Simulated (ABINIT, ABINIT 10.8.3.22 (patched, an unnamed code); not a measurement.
# Converging GW for CsH (Pm-3m) in ABINIT

What does each rung of G0W0 on CsH (Pm-3m) cost, and what does it buy?

Program: ABINIT 10.8.3.22 (patched build). Level of theory: LDA and many-body steps on it, plane waves. Results are calculated unless marked as measured.

## (1) Set-up

The structure is cubic, space group Pm-3m (No. 221). The conventional cell has a = 3.818 Å, b = 3.818 Å, c = 3.818 Å, α = 90.00°, β = 90.00°, γ = 90.00°. Nearest to Cs lie 8 H at 3.31 Å. H has 8 Cs at 3.31 Å nearest. Farther neighbours are not listed.

Coordinates:

```cif
data_structure
_symmetry_space_group_name_H-M 'P 1'
_symmetry_Int_Tables_number 1
_cell_length_a 3.8184
_cell_length_b 3.8184
_cell_length_c 3.8184
_cell_angle_alpha 90.000
_cell_angle_beta 90.000
_cell_angle_gamma 90.000
_cell_volume 55.67
loop_
_atom_site_label
_atom_site_type_symbol
_atom_site_fract_x
_atom_site_fract_y
_atom_site_fract_z
_atom_site_occupancy
Cs1 Cs 0.00000 0.00000 0.00000 1
H2 H 0.50000 0.50000 0.50000 1
```

The cell and positions are those that the Materials Project relaxed with its own functionals (PBE, PBE+U or r2SCAN), kept fixed. Spin-orbit coupling is left out unless a step names it.

## (2) Empty states on the mesh, 4×4×4 mesh, 103 bands

This step: ABINIT 10.8.3.22 (patched build); DFT, LDA, plane waves, norm-conserving pseudopotentials.

The sums over transitions need many empty states on a uniform mesh; this step solves for them.

Contents of run.abi:

```
acell 3*1.0 Angstrom
rprim 
  3.818408540000 0.000000000000 0.000000000000
  0.000000000000 3.818408540000 0.000000000000
  0.000000000000 0.000000000000 3.818408540000
ntypat 2
znucl 55 1
natom 2
typat 1 2
xred 
  0.000000000000 0.000000000000 0.000000000000
  0.500000000000 0.500000000000 0.500000000000
pp_dirpath "pseudos"
pseudos "Cs.upf, H.upf"
ecut 31
ngkpt 4 4 4
nshiftk 1
shiftk 0 0 0
kptopt 1
chksymbreak 0
iscf -2
irdden 1
istwfk *1
nband 103
nbdbuf 8
tolwfr 1e-09
nstep 60
prtvol 0
indata_prefix "in"
outdata_prefix "out"
tmpdata_prefix "tmp"
```

Run with:

```sh
$ abinit run.abi > log
```

Numbers of over 12 decimals in the logs are rounded to 6 here.

What it wrote:

```text
.Version 10.8.3.22 of ABINIT. v10.8.2 released Aug 2026.

 Symmetries : space group Pm -3 m (#221); Bravais cP (primitive cubic)
[... echo of the input left out ...]
== DATASET  1 ==================================================================
-   mpi_nproc: 1, omp_nthreads: -1 (-1 if OMP is not activated)

--- !DatasetInfo
iteration_state: {dtset: 1, }
dimensions: {natom: 2, nkpt: 10, mband: 103, nsppol: 1, nspinor: 1, nspden: 1, mpw: 3136, }
cutoff_energies: {ecut:  31.0, pawecutdg:  -1.0, }
[...]
2.15821    2.15821    2.17911    2.17911    2.17911    2.19647    2.19647    2.19647
   2.70776    2.70776    2.77754    2.77754    2.77754    2.83326    2.85043    2.85043
   2.85043    2.85340    2.85340    2.85340    2.89946    3.04283    3.04295
 prteigrs : prtvol=0 or 1, do not print more k-points.

== END DATASET(S) ==============================================================
================================================================================

 -outvars: echo values of variables after computation  --------
            nband         103
             nkpt          10
          spgroup         221
 [... the other variables as echoed above ...]

 Calculation completed.
```

Elapsed: 72 s, on 1 MPI rank of Arm Neoverse V1, shared host; peak memory 0.11 GiB.

Numbers from this step:

| Property | Result |
| --- | --- |
| gap | 2.297 eV |
| k of the valence top | 0.5, 0.5, 0.5 |
| k of the conduction bottom | 0.5, 0, 0 |
| least direct gap | 2.488 eV |
| k points computed | 10 |
| lowest point of the top converged band, above the valence top | 66.6088 eV |

On this mesh the gap is 2.297 eV.

The density comes from a self-consistent run that is not shown.

## (3) Screening, 4×4×4 mesh, 16 bands, screening to 62.6 eV

The RPA dielectric matrix is built and inverted for each q.

This step: RPA screening on LDA, plane waves, norm-conserving pseudopotentials.

Changes to run.abi since step 2:

```diff
@@ -20,10 +20,11 @@
 chksymbreak 0
-iscf -2
-irdden 1
 istwfk *1
-nband 103
-nbdbuf 8
-tolwfr 1e-09
-nstep 60
-prtvol 0
+occopt 1
+irdwfk 1
+optdriver 3
+nband 16
+ecuteps 2.3
+inclvkb 2
+awtr 1
+symchi 1
 indata_prefix "in"
```

Run with:

```sh
$ abinit run.abi > log
```

What it wrote:

```text
.Version 10.8.3.22 of ABINIT. v10.8.2 released Aug 2026.

 Symmetries : space group Pm -3 m (#221); Bravais cP (primitive cubic)
[... echo of the input left out ...]
== DATASET  1 ==================================================================
-   mpi_nproc: 1, omp_nthreads: -1 (-1 if OMP is not activated)

--- !DatasetInfo
iteration_state: {dtset: 1, }
dimensions: {natom: 2, nkpt: 10, mband: 16, nsppol: 1, nspinor: 1, nspden: 1, mpw: 3136, }
cutoff_energies: {ecut:  31.0, pawecutdg:  -1.0, }
electrons: {nelect:   1.00000000E+01, charge:   0.00000000E+00, occopt:   1.00000000E+00, tsmear:   1.00000000E-02, }

 SCREENING: Calculation of the susceptibility and dielectric matrices

 Based on a program developped by R.W. Godby, V. Olevano, G. Onida, and L. Reining.
 Incorporated in ABINIT by V. Olevano, G.-M. Rignanese, and M. Torrent.
.Using double precision arithmetic ; gwpc =  8

[... cell and pseudopotentials left out ...]
--------------------------------------------------------------------------------

 ==== K-mesh for the wavefunctions ====
 Number of points in the irreducible wedge :    10
[... list of points left out ...]
 Together with 48 symmetry operations and time-reversal symmetry
 yields    64 points in the full Brillouin Zone.

 ==== Q-mesh for the screening function ====
 Number of points in the irreducible wedge :    10
[... list of points left out ...]
 Together with 48 symmetry operations and time-reversal symmetry
 yields    64 points in the full Brillouin Zone.

 setmesh: FFT mesh size selected  =    24x   24x   24
          total number of points  =        13824

 vcoul_init : cutoff-mode = AUXILIARY_FUNCTION
 q-points for optical limit:   1
     1)      0.000010    0.000020    0.000030

- screening: taking advantage of time-reversal symmetry
- Maximum band index for partially occupied states nbvw = 5
- Remaining bands to be divided among processors   nbcw = 11
- Number of bands treated by each node ~11

 Number of electrons calculated from density =   10.0000; Expected =   10.0000
 average of density, n =  0.026617
 r_s =    2.0777
 omega_plasma =   15.7374 [eV]

 calculating chi0 at frequencies [eV] :
  1    0.000000E+00    0.000000E+00
  2    0.000000E+00    1.573743E+01

--------------------------------------------------------------------------------
  q-point number  1        q = ( 0.000000, 0.000000, 0.000000) [r.l.u.]
--------------------------------------------------------------------------------
[... chi0 elements left out ...]
 For q-point:  0.000010 0.000020 0.000030
  dielectric constant =   3.8116
  dielectric constant without local fields =   4.3142

  Average fulfillment of the sum rule on Im[epsilon] for q-point    1 :     34.08  [%]
[... wings left out ...]
  q-point number  2        q = ( 0.250000, 0.000000, 0.000000) [r.l.u.]
--------------------------------------------------------------------------------
[... chi0 elements left out ...]
  Average fulfillment of the sum rule on Im[epsilon] for q-point    2 :     77.84  [%]

 [... 8 further q-points ...]
```

The job ended after 5 s (1 MPI rank; peak memory 0.13 GiB).

This step gave:

```
ε∞ with local fields, on this mesh, along the program's q direction : 3.812
the same without local fields                                       : 4.314
plasma frequency                                                    : 15.74 eV
plane waves in the screening matrix                                 : 81
```

Local fields lower ε∞ by 12 %. On a Γ-centred mesh this coarse the value itself is usually too large, while a short band sum pulls it down.

## (4) 16 bands, 62.6 eV

The self-energy is evaluated for the states that the input lists, and the levels follow from it, in one-shot runs by the linearised quasiparticle equation.

This step: G0W0 on LDA, plane waves, norm-conserving pseudopotentials.

Changes to run.abi since step 3:

```diff
@@ -23,8 +23,19 @@
 irdwfk 1
-optdriver 3
+optdriver 4
 nband 16
+gwcalctyp 0
+ecutsigx 31
+symsigma 1
+nkptgw 3
+kptgw 
+  0.5000000000 0.5000000000 0.5000000000
+  0.5000000000 0.0000000000 0.0000000000
+  0.0000000000 0.0000000000 0.0000000000
+bdgw 
+  2 8
+  3 7
+  2 7
 ecuteps 2.3
-inclvkb 2
-awtr 1
-symchi 1
+irdscr 1
+ppmodel 1
 indata_prefix "in"
```

Run with:

```sh
$ abinit run.abi > log
```

What it wrote:

```text
.Version 10.8.3.22 of ABINIT. v10.8.2 released Aug 2026.

 Symmetries : space group Pm -3 m (#221); Bravais cP (primitive cubic)
[... echo of the input left out ...]
== DATASET  1 ==================================================================
-   mpi_nproc: 1, omp_nthreads: -1 (-1 if OMP is not activated)

--- !DatasetInfo
iteration_state: {dtset: 1, }
dimensions: {natom: 2, nkpt: 10, mband: 16, nsppol: 1, nspinor: 1, nspden: 1, mpw: 3136, }
cutoff_energies: {ecut:  31.0, pawecutdg:  -1.0, }
electrons: {nelect:   1.00000000E+01, charge:   0.00000000E+00, occopt:   1.00000000E+00, tsmear:   1.00000000E-02, }

 SIGMA: Calculation of the GW corrections

 Based on a program developped by R.W. Godby, V. Olevano, G. Onida, and L. Reining.
 Incorporated in ABINIT by V. Olevano, G.-M. Rignanese, and M. Torrent.
.Using double precision arithmetic ; gwpc =  8

[... cell and pseudopotentials left out ...]
--------------------------------------------------------------------------------

 ==== K-mesh for the wavefunctions ====
 Number of points in the irreducible wedge :    10
[... list of points left out ...]
 Together with 48 symmetry operations and time-reversal symmetry
 yields    64 points in the full Brillouin Zone.

 ==== Q-mesh for screening function ====
 Number of points in the irreducible wedge :    10
[... list of points left out ...]
 Together with 48 symmetry operations and time-reversal symmetry
 yields    64 points in the full Brillouin Zone.

 vcoul_init : cutoff-mode = AUXILIARY_FUNCTION
 q-points for optical limit:   1
     1)      0.000010    0.000020    0.000030
 setmesh: FFT mesh size selected  =    40x   40x   40
          total number of points  =        64000

 Number of electrons calculated from density =   10.0000; Expected =   10.0000
 average of density, n =  0.026617
 r_s =    2.0777
 omega_plasma =   15.7374 [eV]

 === KS Band Gaps ===
  >>>> For spin  1
   Minimum direct gap =   2.4881 [eV], located at k-point      :   0.5000  0.5000  0.5000
   Fundamental gap    =   2.2974 [eV], Top of valence bands at :   0.5000  0.5000  0.5000
                                       Bottom of conduction at :   0.5000  0.0000  0.0000
 SIGMA fundamental parameters:
 PLASMON POLE MODEL  1
 number of plane-waves for SigmaX                 3071
 number of plane-waves for SigmaC and W             81
 number of plane-waves for wavefunctions          3071
 number of bands                                    16
 number of independent spin polarizations            1
 number of spinorial components                      1
 number of k-points in IBZ                          10
 number of q-points in IBZ                          10
 number of symmetry operations                      48
 number of k-points in BZ                           64
 number of q-points in BZ                           64
 number of frequencies for dSigma/dE                 9
 frequency step for dSigma/dE [eV]                0.25
 number of omega for Sigma on real axis              0
 max omega for Sigma on real axis  [eV]           0.00
 zcut for avoiding poles [eV]                     0.10

 EPSILON^-1 parameters (SCR file):
 dimension of the eps^-1 matrix on file             81
 dimension of the eps^-1 matrix used                81
 number of plane-waves for wavefunctions          3071
 number of bands                                    16
 number of q-points in IBZ                          10
 number of frequencies                               2
 number of real frequencies                          1
 number of imag frequencies                          1

 matrix elements of self-energy operator (all in [eV])

 Perturbative Calculation

--- !SelfEnergy_ee
iteration_state: {dtset: 1, }
kpoint     : [   0.500,    0.500,    0.500, ]
spin       : 1
KS_gap     :    2.488
QP_gap     :    4.338
Delta_QP_KS:    1.850
data: !SigmaeeData |
     Band     E0 <VxcDFT>   SigX SigC(E0)      Z dSigC/dE  Sig(E)    E-E0       E
        2  -6.265 -12.525 -17.202   3.213   0.781  -0.281 -13.668  -1.143  -7.407
        3  -6.265 -12.525 -17.202   3.213   0.781  -0.281 -13.668  -1.143  -7.407
        4  -6.265 -12.525 -17.202   3.213   0.781  -0.281 -13.668  -1.143  -7.407
        5   2.652  -9.762 -12.821   2.508   0.778  -0.286 -10.191  -0.429   2.224
        6   5.141  -7.818  -3.689  -2.427   0.835  -0.197  -6.397   1.421   6.562
        7   5.141  -7.818  -3.689  -2.427   0.835  -0.197  -6.397   1.421   6.562
[...]
--- !SelfEnergy_ee
iteration_state: {dtset: 1, }
kpoint     : [   0.500,    0.000,    0.000, ]
spin       : 1
KS_gap     :    2.559
QP_gap     :    4.506
Delta_QP_KS:    1.947
data: !SigmaeeData |
     Band     E0 <VxcDFT>   SigX SigC(E0)      Z dSigC/dE  Sig(E)    E-E0       E
[...]
--- !SelfEnergy_ee
iteration_state: {dtset: 1, }
kpoint     : [   0.000,    0.000,    0.000, ]
spin       : 1
KS_gap     :    5.220
QP_gap     :    7.506
Delta_QP_KS:    2.286
data: !SigmaeeData |
     Band     E0 <VxcDFT>   SigX SigC(E0)      Z dSigC/dE  Sig(E)    E-E0       E
[...]
5   0.539  -8.712 -12.293   2.748   0.767  -0.304  -9.351  -0.638  -0.100
        6   5.759  -8.498  -3.789  -2.725   0.831  -0.204  -6.850   1.648   7.406
        7   5.759  -8.498  -3.789  -2.725   0.831  -0.204  -6.850   1.648   7.406

== END DATASET(S) ==============================================================
================================================================================

 -outvars: echo values of variables after computation  --------
           etotal      0.0000000000E+00
            nband          16
             nkpt          10
          spgroup         221
 [... the other variables as echoed above ...]

 Calculation completed.
```

Wall time 4.4 s (1 MPI rank); peak memory 0.17 GiB.

This step gave:

* G0W0 gap on the points computed: 4.202 eV
* starting gap on the mesh: 2.297 eV
* k of the valence top: 0.5, 0.5, 0.5
* k of the conduction bottom: 0.5, 0, 0
* Z at the valence top: 0.778
* Z at the conduction bottom: 0.837
* least direct G0W0 gap on the computed points: 4.338 eV

The gap on the mesh goes from 2.30 eV to 4.20 eV, a correction of +1.90 eV.

## (5) Screening, 4×4×4 mesh, 41 bands, screening to 114.3 eV

This step: RPA screening on LDA, plane waves, norm-conserving pseudopotentials.

Changes to run.abi since step 4:

```diff
@@ -23,19 +23,8 @@
 irdwfk 1
-optdriver 4
-nband 16
-gwcalctyp 0
-ecutsigx 31
-symsigma 1
-nkptgw 3
-kptgw 
-  0.5000000000 0.5000000000 0.5000000000
-  0.5000000000 0.0000000000 0.0000000000
-  0.0000000000 0.0000000000 0.0000000000
-bdgw 
-  2 8
-  3 7
-  2 7
-ecuteps 2.3
-irdscr 1
-ppmodel 1
+optdriver 3
+nband 41
+ecuteps 4.2
+inclvkb 2
+awtr 1
+symchi 1
 indata_prefix "in"
```

Run with:

```sh
$ abinit run.abi > log
```

What it wrote:

```text
.Version 10.8.3.22 of ABINIT. v10.8.2 released Aug 2026.

 Symmetries : space group Pm -3 m (#221); Bravais cP (primitive cubic)
[... echo of the input left out ...]
== DATASET  1 ==================================================================
-   mpi_nproc: 1, omp_nthreads: -1 (-1 if OMP is not activated)

--- !DatasetInfo
iteration_state: {dtset: 1, }
dimensions: {natom: 2, nkpt: 10, mband: 41, nsppol: 1, nspinor: 1, nspden: 1, mpw: 3136, }
cutoff_energies: {ecut:  31.0, pawecutdg:  -1.0, }
electrons: {nelect:   1.00000000E+01, charge:   0.00000000E+00, occopt:   1.00000000E+00, tsmear:   1.00000000E-02, }

 SCREENING: Calculation of the susceptibility and dielectric matrices

 Based on a program developped by R.W. Godby, V. Olevano, G. Onida, and L. Reining.
 Incorporated in ABINIT by V. Olevano, G.-M. Rignanese, and M. Torrent.
.Using double precision arithmetic ; gwpc =  8

[... cell and pseudopotentials left out ...]
--------------------------------------------------------------------------------

 ==== K-mesh for the wavefunctions ====
 Number of points in the irreducible wedge :    10
[... list of points left out ...]
 Together with 48 symmetry operations and time-reversal symmetry
 yields    64 points in the full Brillouin Zone.

 ==== Q-mesh for the screening function ====
 Number of points in the irreducible wedge :    10
[... list of points left out ...]
 Together with 48 symmetry operations and time-reversal symmetry
 yields    64 points in the full Brillouin Zone.

 setmesh: FFT mesh size selected  =    25x   25x   25
          total number of points  =        15625

 vcoul_init : cutoff-mode = AUXILIARY_FUNCTION
 q-points for optical limit:   1
     1)      0.000010    0.000020    0.000030

- screening: taking advantage of time-reversal symmetry
- Maximum band index for partially occupied states nbvw = 5
- Remaining bands to be divided among processors   nbcw = 36
- Number of bands treated by each node ~36

 Number of electrons calculated from density =   10.0000; Expected =   10.0000
 average of density, n =  0.026617
 r_s =    2.0777
 omega_plasma =   15.7374 [eV]

 calculating chi0 at frequencies [eV] :
  1    0.000000E+00    0.000000E+00
  2    0.000000E+00    1.573743E+01

--------------------------------------------------------------------------------
  q-point number  1        q = ( 0.000000, 0.000000, 0.000000) [r.l.u.]
--------------------------------------------------------------------------------
[... chi0 elements left out ...]
 For q-point:  0.000010 0.000020 0.000030
  dielectric constant =   3.8327
  dielectric constant without local fields =   4.3566

  Average fulfillment of the sum rule on Im[epsilon] for q-point    1 :     68.06  [%]
[... wings left out ...]
  q-point number  2        q = ( 0.250000, 0.000000, 0.000000) [r.l.u.]
--------------------------------------------------------------------------------
[... chi0 elements left out ...]
  Average fulfillment of the sum rule on Im[epsilon] for q-point    2 :     94.16  [%]

 [... 8 further q-points ...]
```

Elapsed: 15 s, on 1 MPI rank; peak memory 0.19 GiB.

This step gave:

```yaml
eps_infinity_with_local_fields_on_this_mesh_along_the_program_s_q_direction: 3.833
the_same_without_local_fields: 4.357
plasma_frequency: 15.74 eV
plane_waves_in_the_screening_matrix: 171
```

(Continued in part 2 of 2.)

[Paths, hosts, dates, memory and timing lines, banners, echoed tables and standing remarks are left out of the program output.]

[Logs are printed without paths, hosts, clocks, repeated set-up lines and the standing remarks that a program may print on its own settings, such as how far it seeks lower states.]

[Runs of the session that timed out or met a known fault of the program may be left out.]

[Hosts, paths, dates, database ids (printed as entryN), source tags and the programs' standing remarks are cut or masked in the printed files.]

[G0W0 gaps are taken among the corrected bands and points alone; a level outside them can change the order at an edge.]

[Where the unnamed code stands beside ABINIT at settings called matched, ABINIT's density can come from a denser mesh and the files from another edition; pairs whose starting gaps differed by over 0.03 eV were left out, so agreement reads better than it is.]
